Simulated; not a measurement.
**The substitutional impurity Ba_Sr in SrO (Fm-3m) at charge −1**

One charge state (−1) of a substitutional impurity in SrO (Fm-3m), run in a cell of 54 host atoms with 1 Sr taken out and 1 Ba put in.

Calculated with an electronic-structure code; plane-wave PAW DFT, r2SCAN; relaxation and single points of a defect supercell at fixed charge in a uniform background.

## Step 1: Set-up

The cell holds 54 atoms: 26 Sr, 27 O and 1 Ba. Cell: a = 10.947 Å, b = 10.947 Å, c = 10.947 Å, α = 60.0°, β = 60.0°, γ = 60.0°. It derives from SrO (space group Fm-3m). Nearest the centre at fractional (0.500, 0.500, 0.500): Ba27 at 0.00 Å, O30 at 2.58 Å, O36 at 2.58 Å, O52 at 2.58 Å, O48 at 2.58 Å, O46 at 2.58 Å, O34 at 2.58 Å, Sr11 at 3.65 Å. The cell carries charge −1.

Screening for the image-charge correction: ε∞ = 3.86, ε0 = 21.43, computed on the host (DFPT, PBEsol, on the r2SCAN cell), and a cell off the functional's own equilibrium shifts the ionic part.

The cell's shortest repeat is 10.9 Å.

Spin is on, and the cell's moment is fixed at 1 μB.

## Step 2: Geometry, r2SCAN

Random displacements of about 0.05 Å break the site symmetry at the start, so that the relaxation can reach a distorted minimum if there is one. Forces are taken at one point at (¼, ¼, ¼). The cell holds 1 electron more than the neutral one, with a uniform background that keeps it neutral on the whole. The electron count is odd, so at least one spin is unpaired; this run locks the moment at 1 μB.

The input, qm1_M1.relax/input.yaml:

```yaml
crystal:
  lattice:
    - [0.0, 7.74040792, 7.74040792]
    - [7.74040792, 0.0, 7.74040792]
    - [7.74040792, 7.74040792, 0.0]
  atoms:
    - { symbol: Sr, position: [0.16666667, 0.16666667, 0.16666667] }
    - { symbol: O, position: [0.0, 0.0, 0.0] }
    - { symbol: Sr, position: [0.16666667, 0.16666667, 0.5] }
    - { symbol: O, position: [0.0, 0.0, 0.33333333] }
    - { symbol: Sr, position: [0.16666667, 0.16666667, 0.83333333] }
    - { symbol: O, position: [0.0, 0.0, 0.66666667] }
    - { symbol: Sr, position: [0.16666667, 0.5, 0.16666667] }
    - { symbol: O, position: [0.0, 0.33333333, 0.0] }
    - { symbol: Sr, position: [0.16666667, 0.5, 0.5] }
    - { symbol: O, position: [0.0, 0.33333333, 0.33333333] }
    - { symbol: Sr, position: [0.16666667, 0.5, 0.83333333] }
    - { symbol: O, position: [0.0, 0.33333333, 0.66666667] }
    - { symbol: Sr, position: [0.16666667, 0.83333333, 0.16666667] }
    - { symbol: O, position: [0.0, 0.66666667, 0.0] }
    - { symbol: Sr, position: [0.16666667, 0.83333333, 0.5] }
    - { symbol: O, position: [0.0, 0.66666667, 0.33333333] }
    - { symbol: Sr, position: [0.16666667, 0.83333333, 0.83333333] }
    - { symbol: O, position: [0.0, 0.66666667, 0.66666667] }
    - { symbol: Sr, position: [0.5, 0.16666667, 0.16666667] }
    - { symbol: O, position: [0.33333333, 0.0, 0.0] }
    - { symbol: Sr, position: [0.5, 0.16666667, 0.5] }
    - { symbol: O, position: [0.33333333, 0.0, 0.33333333] }
    - { symbol: Sr, position: [0.5, 0.16666667, 0.83333333] }
    - { symbol: O, position: [0.33333333, 0.0, 0.66666667] }
    - { symbol: Sr, position: [0.5, 0.5, 0.16666667] }
    - { symbol: O, position: [0.33333333, 0.33333333, 0.0] }
    - { symbol: Ba, position: [0.5, 0.5, 0.5] }
    - { symbol: O, position: [0.33333333, 0.33333333, 0.33333333] }
    - { symbol: Sr, position: [0.5, 0.5, 0.83333333] }
    - { symbol: O, position: [0.33333333, 0.33333333, 0.66666667] }
    - { symbol: Sr, position: [0.5, 0.83333333, 0.16666667] }
    - { symbol: O, position: [0.33333333, 0.66666667, 0.0] }
    - { symbol: Sr, position: [0.5, 0.83333333, 0.5] }
    - { symbol: O, position: [0.33333333, 0.66666667, 0.33333333] }
    - { symbol: Sr, position: [0.5, 0.83333333, 0.83333333] }
    - { symbol: O, position: [0.33333333, 0.66666667, 0.66666667] }
    - { symbol: Sr, position: [0.83333333, 0.16666667, 0.16666667] }
    - { symbol: O, position: [0.66666667, 0.0, 0.0] }
    - { symbol: Sr, position: [0.83333333, 0.16666667, 0.5] }
    - { symbol: O, position: [0.66666667, 0.0, 0.33333333] }
    - { symbol: Sr, position: [0.83333333, 0.16666667, 0.83333333] }
    - { symbol: O, position: [0.66666667, 0.0, 0.66666667] }
    - { symbol: Sr, position: [0.83333333, 0.5, 0.16666667] }
    - { symbol: O, position: [0.66666667, 0.33333333, 0.0] }
    - { symbol: Sr, position: [0.83333333, 0.5, 0.5] }
    - { symbol: O, position: [0.66666667, 0.33333333, 0.33333333] }
    - { symbol: Sr, position: [0.83333333, 0.5, 0.83333333] }
    - { symbol: O, position: [0.66666667, 0.33333333, 0.66666667] }
    - { symbol: Sr, position: [0.83333333, 0.83333333, 0.16666667] }
    - { symbol: O, position: [0.66666667, 0.66666667, 0.0] }
    - { symbol: Sr, position: [0.83333333, 0.83333333, 0.5] }
    - { symbol: O, position: [0.66666667, 0.66666667, 0.33333333] }
    - { symbol: Sr, position: [0.83333333, 0.83333333, 0.83333333] }
    - { symbol: O, position: [0.66666667, 0.66666667, 0.66666667] }
  host:
    repeats: [3, 3, 3]
    atoms:
      - { symbol: Sr, position: [0.5, 0.5, 0.5] }
      - { symbol: O, position: [0.0, 0.0, 0.0] }
total_charge: -1
basis:
  ecutwfc: 500
  xc_grid: 2
hamiltonian:
  xc: r2scan
  pseudopotentials: { kind: paw, paw: { folder: soft_1 } }
kpoints:
  mp_grid: { grid: [1, 1, 1], shift: [0.25, 0.25, 0.25] }
magnetization:
  spin_polarized: true
  initial_magnetization: 1
  spin_locking: { lock_magnetization: hard }
scf:
  occupations: { method: fixed }
  max_iter: 80
output:
  forces: true
  charged_corrections:
    epsilon: 3.86
    static_epsilon: 21.43
    defect_position: [0.5, 0.5, 0.5]
relax:
  f_tol: 0.02
  max_steps: 80
  random_displacement: { amplitude: 0.05, seed: 2256 }
checkpoint:
  write: "../qm1_M1.relax.run"
  compress: false
  write_wavefunctions: true
  write_every: 100000
```

Launch:

```
$ dft run input.yaml --threads 4 --pin off --max-ram 15073MiB --backend cpu --events-out ev --progress --plain --runs-dir out
```

Numbers of over 12 decimals in the logs are rounded to 6 here.

Log:

```text
[... repeated set-up lines and file paths are left out, and long positions are rounded to six places ...]
Warning: This run holds its total moment fixed (magnetization.spin_locking.lock_magnetization: hard) and mixes its density by anderson or broyden (scf.mixing.algorithm, typed or taken by auto). [...]
Engine: dft, aarch64-unknown-linux-gnu
Pseudopotentials: kind: paw
Pseudopotential: Sr, paw, valence charge 10, recommended cutoff 500 eV (meta_gga), soft_1/Sr.paw
Pseudopotential: O, paw, valence charge 6, recommended cutoff 500 eV (meta_gga), soft_1/O.paw
Pseudopotential: Ba, paw, valence charge 10, recommended cutoff 500 eV (meta_gga), soft_1/Ba.paw
Functional definition: r2SCAN
  parameter k0 = 0.174
  parameter k1 = 0.065
  parameter a1 = 4.9479
  exchange = r2scan_x(k0 = k0, k1 = k1, a1 = a1)
  correlation = r2scan_c
Crystal: 54 atoms, lattice volume = 927.516 Å³
Basis set: ecut = 500 eV, 23505 PW (Γ), exchange–correlation on 160×160×160 points (8 copies of the dense FFT grid, shifted against one another)
Bands: 271, of which v1, the nominal top of the filled ones, is band 217 counted from 1 (216 counted from 0)
Symmetry: 1 space group operations
k-points: 1
Non-local potential: Sr, projectors of the file, l = 0: 3, l = 1: 2, l = 2: 2
Non-local potential: O, projectors of the file, l = 0: 2, l = 1: 2, l = 2: 1
Non-local potential: Ba, projectors of the file, l = 0: 3, l = 1: 2, l = 2: 2, l = 3: 2
PAW form: soft (Blöchl's): semilocal exchange-correlation on the pseudo side does not see the compensation charge
PAW frozen core: Sr, regenerated for the run's functional (the file was generated under x = pbe(κ = 0.804, μ = 0.219515), c = pbe(β = 0.066725))
PAW frozen core: O, regenerated for the run's functional (the file was generated under x = pbe(κ = 0.804, μ = 0.219515), c = pbe(β = 0.066725))
PAW frozen core: Ba, regenerated for the run's functional (the file was generated under x = pbe(κ = 0.804, μ = 0.219515), c = pbe(β = 0.066725))
PAW one-centre angular grid: Sr, 302 points (default); XC on 160 Gauss nodes
PAW one-centre angular grid: O, 302 points (default); XC on 160 Gauss nodes
PAW one-centre angular grid: Ba, 302 points (default); XC on 160 Gauss nodes
Initial density: superposition of atomic densities (chi_scale 0.1, normalization cell, long waves kept (reshape's long-wave potential 0.04 eV rms))
Starting moments: Σ|m| = 1 μB on 54 of 54 sites
Initial wavefunctions: pseudopotential atomic-orbital guess
Functional: x = r2scan, c = r2scan; τ floored in thin density (d = 2e-4 eV/Å³)
SCF iter   1: F=—  HF=-113827.812618 eV  |F-HF|=—  |Δ(HF+E_count)|=         —  Δρ=3.93e-2 (↑3.93e-2 ↓3.86e-2)  dr2=4.39e1  dr2_τ=4.51e-1  dr2_m=9.18e-3  M=1.000 μB ∫|m|=1.020 μB  β_m=1.20  ethr=3.10e-3  ⟨swp⟩=8.0  Hψ=1938  notcnv=0  defer=108
preconditioner: auto → Resta (q_TF=auto, 2.403 Å⁻¹)  ε∞=3.2  [insulator: Δε(μ)=0.052 eV  Ē_g=15.964 eV  n_scr=228 (ndim 8)  ℏωp=23.7 eV  f_vac=0.000  ε∞_Penn≈3.2]
spin=Collinear: Resta preconditioning applied to the charge; magnetization (m = ρ↑ − ρ↓) channel mixes plain (no charge-response kernel on spin).
SCF iter   2: F=—  HF=-113825.031759 eV  |F-HF|=—  |Δ(HF+E_count)|=    2.78e0  Δρ=1.54e-2 (↑1.54e-2 ↓1.53e-2)  dr2=8.72e0  dr2_τ=1.87e-1  dr2_m=5.93e-4  M=1.000 μB ∫|m|=1.095 μB  β_m=1.20  ethr=3.10e-3  ⟨swp⟩=4.5  Hψ=777  notcnv=0  defer=109  κ⁻¹=1.0e0(r=1)
SCF iter   3: F=—  HF=-113825.654499 eV  |F-HF|=—  |Δ(HF+E_count)|=   6.23e-1  Δρ=9.93e-3 (↑9.93e-3 ↓9.88e-3)  dr2=4.22e0  dr2_τ=3.40e-2  dr2_m=6.49e-4  M=1.000 μB ∫|m|=1.113 μB  β_m=1.20  ethr=2.01e-3  ⟨swp⟩=3.0  Hψ=603  notcnv=0  defer=104  κ⁻¹=2.8e-2(r=2)
SCF iter   4: F=—  HF=-113827.025047 eV  |F-HF|=—  |Δ(HF+E_count)|=    1.37e0  Δρ=3.47e-3 (↑3.42e-3 ↓3.47e-3)  dr2=5.06e-1  dr2_τ=4.16e-3  dr2_m=1.28e-3  M=1.000 μB ∫|m|=1.225 μB  β_m=1.20  ethr=9.75e-4  ⟨swp⟩=5.0  Hψ=680  notcnv=0  defer=105  κ⁻¹=7.3e-3(r=3)
SCF iter   5: F=—  HF=-113827.123630 eV  |F-HF|=—  |Δ(HF+E_count)|=   9.86e-2  Δρ=1.84e-3 (↑1.68e-3 ↓1.84e-3)  dr2=8.60e-2  dr2_τ=1.43e-3  dr2_m=3.45e-4  M=1.000 μB ∫|m|=1.192 μB  β_m=1.20  ethr=1.17e-4  ⟨swp⟩=6.5  Hψ=953  notcnv=0  defer=105  κ⁻¹=7.1e-4(r=4)
SCF iter   6: F=—  HF=-113827.153197 eV  |F-HF|=—  |Δ(HF+E_count)|=   2.96e-2  Δρ=8.62e-4 (↑8.62e-4 ↓7.17e-4)  dr2=1.41e-2  dr2_τ=3.70e-4  dr2_m=4.51e-4  M=1.000 μB ∫|m|=1.138 μB  β_m=1.20  ethr=1.99e-5  ⟨swp⟩=6.0  Hψ=913  notcnv=0  defer=105  κ⁻¹=3.2e-4(r=5)
SCF iter   7: F=—  HF=-113827.160823 eV  |F-HF|=—  |Δ(HF+E_count)|=   7.63e-3  Δρ=2.47e-4 (↑2.43e-4 ↓2.47e-4)  dr2=1.48e-3  dr2_τ=3.71e-5  dr2_m=5.29e-5  M=1.000 μB ∫|m|=1.150 μB  β_m=1.20  ethr=3.25e-6  ⟨swp⟩=4.0  Hψ=1499  notcnv=0  defer=105  κ⁻¹=7.9e-5(r=6)
SCF iter   8: F=—  HF=-113827.163183 eV  |F-HF|=—  |Δ(HF+E_count)|=   2.36e-3  Δρ=1.56e-4 (↑1.56e-4 ↓1.49e-4)  dr2=5.14e-4  dr2_τ=1.21e-5  dr2_m=4.76e-6  M=1.000 μB ∫|m|=1.158 μB  β_m=1.20  ethr=3.42e-7  ⟨swp⟩=2.5  Hψ=846  notcnv=0  defer=105  κ⁻¹=1.0e-5(r=7)
SCF iter   9: F=—  HF=-113827.163491 eV  |F-HF|=—  |Δ(HF+E_count)|=   3.08e-4  Δρ=7.05e-5 (↑6.80e-5 ↓7.05e-5)  dr2=8.37e-5  dr2_τ=3.29e-6  dr2_m=9.03e-7  M=1.000 μB ∫|m|=1.158 μB  β_m=1.20  ethr=1.19e-7  ⟨swp⟩=3.0  Hψ=770  notcnv=0  defer=105  κ⁻¹=2.1e-6(r=8)
SCF iter  10: F=—  HF=-113827.163552 eV  |F-HF|=—  |Δ(HF+E_count)|=   6.13e-5  Δρ=3.57e-5 (↑3.57e-5 ↓3.54e-5)  dr2=2.37e-5  dr2_τ=6.90e-7  dr2_m=2.58e-7  M=1.000 μB ∫|m|=1.156 μB  β_m=1.20  ethr=1.93e-8  ⟨swp⟩=3.0  Hψ=772  notcnv=0  defer=105  κ⁻¹=3.4e-6(r=8)
SCF iter  11: F=—  HF=-113827.163569 eV  |F-HF|=—  |Δ(HF+E_count)|=   1.66e-5  Δρ=1.74e-5 (↑1.58e-5 ↓1.74e-5)  dr2=6.23e-6  dr2_τ=1.39e-7  dr2_m=9.27e-8  M=1.000 μB ∫|m|=1.156 μB  β_m=1.20  ethr=2.31e-9  ⟨swp⟩=6.5  Hψ=1575  notcnv=0  κ⁻¹=1.2e-6(r=8)
SCF iter  12: F=—  HF=-113827.163571 eV  |F-HF|=—  |Δ(HF+E_count)|=   2.45e-6  Δρ=6.59e-6 (↑6.59e-6 ↓6.53e-6)  dr2=1.14e-6  dr2_τ=2.40e-8  dr2_m=5.24e-8  M=1.000 μB ∫|m|=1.156 μB  β_m=1.20  ethr=1.44e-9  ⟨swp⟩=5.0  Hψ=1420  notcnv=0  κ⁻¹=3.1e-6(r=8)
SCF iter  13: F=-113827.163571 eV  HF=-113827.163572 eV  |F-HF|=1.62e-7  |Δ(HF+E_count)|=   2.04e-7  Δρ=2.65e-6 (↑2.25e-6 ↓2.65e-6)  dr2=1.70e-7  dr2_τ=2.68e-9  dr2_m=1.20e-8  M=1.000 μB ∫|m|=1.156 μB  ethr=2.63e-10  ⟨swp⟩=3.0  Hψ=985  notcnv=0
SCF 1 converged in 13 iterations: F = -113827.163571 eV  dr2 = 1.70e-7
  greatest PAW one-centre occupation: 0.989 electrons in one spin orbital (limit 2), on the Sr atom at site 40 (counted from 0), in its partial waves of l = 0
[...]
SCF iter   6: F=—  HF=-113827.769244 eV  |F-HF|=—  |Δ(HF+E_count)|=   3.12e-6  Δρ=1.11e-5 (↑1.11e-5 ↓8.64e-6)  dr2=3.14e-6  dr2_τ=6.64e-8  dr2_m=7.55e-8  M=1.000 μB ∫|m|=1.155 μB  β_m=1.20  ethr=6.83e-9  ⟨swp⟩=2.5  Hψ=820  notcnv=0  defer=102  κ⁻¹=8.2e-5(r=5)
SCF iter   7: F=—  HF=-113827.769244 eV  |F-HF|=—  |Δ(HF+E_count)|=   5.42e-7  Δρ=5.56e-6 (↑5.33e-6 ↓5.56e-6)  dr2=5.25e-7  dr2_τ=1.29e-8  dr2_m=8.08e-9  M=1.000 μB ∫|m|=1.155 μB  β_m=1.20  ethr=7.25e-10  ⟨swp⟩=2.5  Hψ=753  notcnv=0  defer=102  κ⁻¹=1.2e-5(r=6)
SCF iter   8: F=—  HF=-113827.769245 eV  |F-HF|=—  |Δ(HF+E_count)|=   2.12e-7  Δρ=3.35e-6 (↑3.35e-6 ↓3.27e-6)  dr2=1.77e-7  dr2_τ=4.92e-9  dr2_m=2.37e-9  M=1.000 μB ∫|m|=1.155 μB  β_m=1.20  ethr=1.21e-10  ⟨swp⟩=2.0  Hψ=823  notcnv=0  defer=102  κ⁻¹=3.7e-6(r=7)
SCF iter   9: F=—  HF=-113827.769245 eV  |F-HF|=—  |Δ(HF+E_count)|=   6.47e-8  Δρ=1.11e-6 (↑1.11e-6 ↓1.09e-6)  dr2=2.18e-8  dr2_τ=6.87e-10  dr2_m=1.37e-9  M=1.000 μB ∫|m|=1.155 μB  β_m=1.20  ethr=2.31e-11  ⟨swp⟩=4.0  Hψ=1738  notcnv=0  κ⁻¹=9.8e-7(r=8)
SCF iter  10: F=-113827.769245 eV  HF=-113827.769245 eV  |F-HF|=1.19e-9  |Δ(HF+E_count)|=   9.39e-9  Δρ=4.56e-7 (↑4.19e-7 ↓4.56e-7)  dr2=4.44e-9  dr2_τ=8.57e-11  dr2_m=1.88e-10  M=1.000 μB ∫|m|=1.155 μB  ethr=5.03e-12  ⟨swp⟩=3.0  Hψ=1320  notcnv=0
SCF 6 converged in 10 iterations: F = -113827.769245 eV  dr2 = 4.44e-9
relax step   6: F+E_penalty+E_count = -113827.76924458 eV  Δ(F+E_penalty+E_count) = -2.901e-3 eV  max|allowed force component| = 1.467e-2 eV/Å  Δτ_max = 0.0085 Å  (10 SCF iters, accepted)
NSCF: frozen V_eff on 1 k-points
the search or the solves at the SCF's close may have found levels that the self-consistency loop had missed (the run counts none). By its estimate they hold under 1e-12 electrons; where the run keeps them, the occupations were computed again with them
the band table was solved once a step of the walk had ended and its energy, with any forces and stress, was formed, with the checks that follow a solve (2799 applications of the Hamiltonian). They found nothing against the state; [...]
iter 1 solved again at ethr=1.05e-12 eV; its pass at ethr=3.10e-3 eV (dr2=4.56e-9 eV) is discarded
SCF iter   1: F=—  HF=-113827.769245 eV  |F-HF|=—  |Δ(HF+E_count)|=         —  Δρ=4.57e-7 (↑4.20e-7 ↓4.57e-7)  dr2=4.45e-9  dr2_τ=8.55e-11  dr2_m=1.88e-10  M=1.000 μB ∫|m|=1.155 μB  β_m=1.20  ethr=1.05e-12  ⟨swp⟩=2.0  Hψ=1927  notcnv=0
SCF iter   2: F=-113827.769245 eV  HF=-113827.769245 eV  |F-HF|=1.16e-9  |Δ(HF+E_count)|=   1.63e-9  Δρ=3.09e-7 (↑3.09e-7 ↓3.01e-7)  dr2=2.39e-9  dr2_τ=4.59e-11  dr2_m=1.44e-11  M=1.000 μB ∫|m|=1.155 μB  ethr=1.03e-12  ⟨swp⟩=2.0  Hψ=983  notcnv=0
SCF 7 converged in 2 iterations: F = -113827.769245 eV  dr2 = 2.39e-9
NSCF: frozen V_eff on 1 k-points
the band table was solved once a step of the walk had ended and its energy, with any forces and stress, was formed, with the checks that follow a solve (1918 applications of the Hamiltonian). They found nothing against the state; [...]
SCF converged after 2 iterations
Stability not checked: this state was not tested for a lower state beside it, because the mixer in use, unlike msr1, does not test its closes by its own steps (another_mixer; see scf.mixing.algorithm and scf.lower_state_search)
Magnetization: 1.0000 μB (217.0000 up, 216.0000 down)
Absolute magnetization: 1.1506 μB (∫|ρ↑−ρ↓|, with the PAW one-centre terms)
Spin contamination: 0.0005 ħ² per cell (⟨S²⟩ above its minimum at these occupations)
Per-site moments (μB) at R_I (Å): [(0.00832993, 1.064080), (0.000581085, 1.058416), (0.00810158, 1.060698), [... 51 left out ...]
Free energy (F): -113827.769245 eV
Harris-Foulkes:  -113827.769245 eV  (|F-HF|=1.16e-9)
Internal energy: -113827.769245 eV  (E = F + TS)
E sigma→0 (E₀):  -113827.769245 eV
Fermi energy:    11.705786 (↑ 11.705786, ↓ 7.581501) eV
--- Per-component energies (eV) ---
  E_band       = -1820.940752
  E_kinetic    = 10900.730277
  E_local      = -23566.813428  (includes V_loc(G=0)·N_el)
  E_nonlocal   = 7536.246421
  E_hartree    = 6345.903534
  E_xc         = -6458.259855
  E_vxc        = -7431.189896  (∫ρ·V_xc dr)
  E_paw        = -80173.944271  (= ΣΔE_a)
  E_vpaw       = -2376.920029  (= ΣTr[D̂ρ^β])
  E_aug_tail   = 0.007481  (compensation charges beyond the density's cutoff)
  E_vtau       = 425.191292  (kinetic-family band-sum trace: ∫τ·v_τ [+ j·A + Jᵃ·Aᵃ] dr)
  E_ewald      = -28407.050471
  E_core_change = -4.588933  (= ΣΔE_core)
  E_smearing   = -0.000000  (= −TS)
  E_closure    = 0.000000  (closes the sum)
  E_deformation_potential = -18.756703  (in the stress; not in F)
  Σ components = -113827.769245   (vs F -113827.769245, Δ=0.00e0)
--- Forces (eV/Å), atoms counted from 1 ---
  atom   1  Sr    -0.00082983     0.00407042     0.00192955
  atom   2  O      0.00152748     0.00002141    -0.00361916
  [... 6 atoms left out ...]
  atom   9  Sr     0.00012303     0.00436135     0.00119196
  [... 1 atom left out ...]
  atom  11  Sr     0.00208301    -0.00045427    -0.01294880
  [... 3 atoms left out ...]
  atom  15  Sr     0.00313740    -0.00170254     0.00058376
  [... 11 atoms left out ...]
  atom  27  Ba     0.00131611    -0.00297028    -0.00107018
  [... 2 atoms left out ...]
  atom  30  O      0.01478171     0.00011742     0.00102642
  [... 3 atoms left out ...]
  atom  34  O      0.00287119     0.00328244     0.00617767
  [... 1 atom left out ...]
  atom  36  O     -0.00183999    -0.00606019    -0.00651907
  [... 9 atoms left out ...]
  atom  46  O     -0.00144939     0.00600121     0.01053837
  [... 1 atom left out ...]
  atom  48  O     -0.00384764     0.00055655    -0.00726116
  [... 3 atoms left out ...]
  atom  52  O     -0.01036147     0.00036855    -0.00381614
  [... 2 atoms left out ...]
  max |Σ_I F_I| component: 6.22e-3 eV/Å
--- Charged-cell corrections in eV (Makov–Payne, q = -1.000 e, ε = 21.430) ---
  F (periodic)     = -113827.769245  (uncorrected; the corrections below are reported, never added to it)
  E_corr1          = +0.099502  (monopole, q²α_M/2εL)
  F Makov-Payne    = -113827.669743  (F + E_corr1; no measured alignment; for a localised charge, not one spread in a band: unchecked)
  no potential alignment in this run, which stands beside a crystal: run the host's input off dft write-host-input, and read the two finished runs by dft place-levels (neither reads a slab, a wire or a sheet, whose cell leaves a vacuum)
--- Band table (eV) ---
  k-point 0 ↑: bands = ["-25.7497", "-25.7083", "-25.6882", "-25.6715", [... 263 left out ...] "15.6106", "15.6112", "15.6804", "15.9568"]
  k-point 0 ↓: bands = ["-25.7396", "-25.6986", "-25.6787", "-25.6609", [... 263 left out ...] "15.6346", "15.6351", "15.7148", "16.0156"]
--- Relaxed structure (6 steps of the walk, 5 accepted, 0 SCFs on fresh bases) ---
  F+E_penalty+E_count = -113827.76924458 eV   max|allowed force component| = 1.467e-2 eV/Å
  atoms:
    - { symbol: Sr, position: [0.166450, 0.166808, 0.166683] }
    - { symbol: O, position: [0.000141, 0.000302, 0.000200] }
    [... 6 atoms left out ...]
    - { symbol: Sr, position: [0.166656, 0.499755, 0.499732] }
    [... 1 atom left out ...]
    - { symbol: Sr, position: [0.165380, 0.500375, 0.835022] }
    [... 3 atoms left out ...]
    - { symbol: Sr, position: [0.165265, 0.835166, 0.500255] }
    [... 11 atoms left out ...]
    - { symbol: Ba, position: [0.500199, 0.500278, 0.500252] }
    [... 2 atoms left out ...]
    - { symbol: O, position: [0.327336, 0.327006, 0.674040] }
    [... 3 atoms left out ...]
    - { symbol: O, position: [0.326990, 0.674179, 0.327272] }
    [... 1 atom left out ...]
    - { symbol: O, position: [0.326298, 0.673337, 0.673338] }
    [... 9 atoms left out ...]
    - { symbol: O, position: [0.673878, 0.327181, 0.327313] }
    [... 1 atom left out ...]
    - { symbol: O, position: [0.673226, 0.326438, 0.673225] }
    [... 3 atoms left out ...]
    - { symbol: O, position: [0.673077, 0.673509, 0.326367] }
    [... 2 atoms left out ...]
```

The job ended after 5.8 min (4 threads of Arm Neoverse V1, shared host; peak memory 3.9 GiB; 23 min of CPU time).

The steps of the relaxation:

| step | energy less that of the first step (eV) | largest force component (eV/Å) |
| --- | --- | --- |
| 1 | 0.0000 | 0.9263 |
| 2 | -0.2097 | 0.6615 |
| 3 | -0.5979 | 0.0824 |
| 4 | -0.6028 | 0.0629 |
| 5 | -0.5975 | 0.1077 |
| 6 | -0.6057 | 0.0147 |

Relaxation step 5 was tried and not accepted.

The atoms that moved most (Å, from the sites as typed, ahead of the random displacement, the mean shift of all atoms taken out):

| atom | dx | dy | dz | length |
| --- | --- | --- | --- | --- |
| O52 | -0.005 | -0.007 | 0.100 | 0.100 |
| O36 | 0.099 | -0.006 | -0.006 | 0.099 |
| O34 | 0.007 | -0.099 | 0.006 | 0.099 |
| O48 | -0.007 | 0.099 | -0.006 | 0.099 |
| O30 | 0.004 | 0.008 | -0.098 | 0.099 |
| O46 | -0.098 | 0.006 | 0.005 | 0.099 |
| Sr31 | 0.000 | -0.013 | 0.012 | 0.018 |
| Sr23 | 0.000 | 0.012 | -0.013 | 0.017 |

The largest force component ends at 0.0147 eV/Å, within the tolerance of 0.02 eV/Å. The energy fell by 0.61 eV, counted from the randomly displaced start.

Neighbours of Ba27 at the end:

| atom | distance (Å) |
| --- | --- |
| O48 | 2.678 |
| O46 | 2.678 |
| O52 | 2.679 |
| O30 | 2.679 |
| O36 | 2.679 |
| O34 | 2.680 |
| Sr45 | 3.656 |
| Sr9 | 3.657 |
| Sr29 | 3.657 |
| Sr25 | 3.657 |
| Sr33 | 3.658 |
| Sr21 | 3.658 |
| Sr43 | 3.664 |
| Sr11 | 3.665 |
| Sr39 | 3.666 |
| Sr15 | 3.666 |

[end of part 1 of 2]

[Logs are printed without paths, hosts, clocks, repeated set-up lines and the standing remarks that a program may print on its own settings, such as how far it seeks lower states.]

[Hosts, paths, dates, database ids (printed as entryN), source tags and the programs' standing remarks are cut or masked in the printed files.]

[A defect's name tells the site on which it was built; relaxed atoms can leave that site.]

[For some hosts the program warned that the k-mesh of the response run may be too coarse for force constants and the static dielectric constant; such warnings are not shown here.]
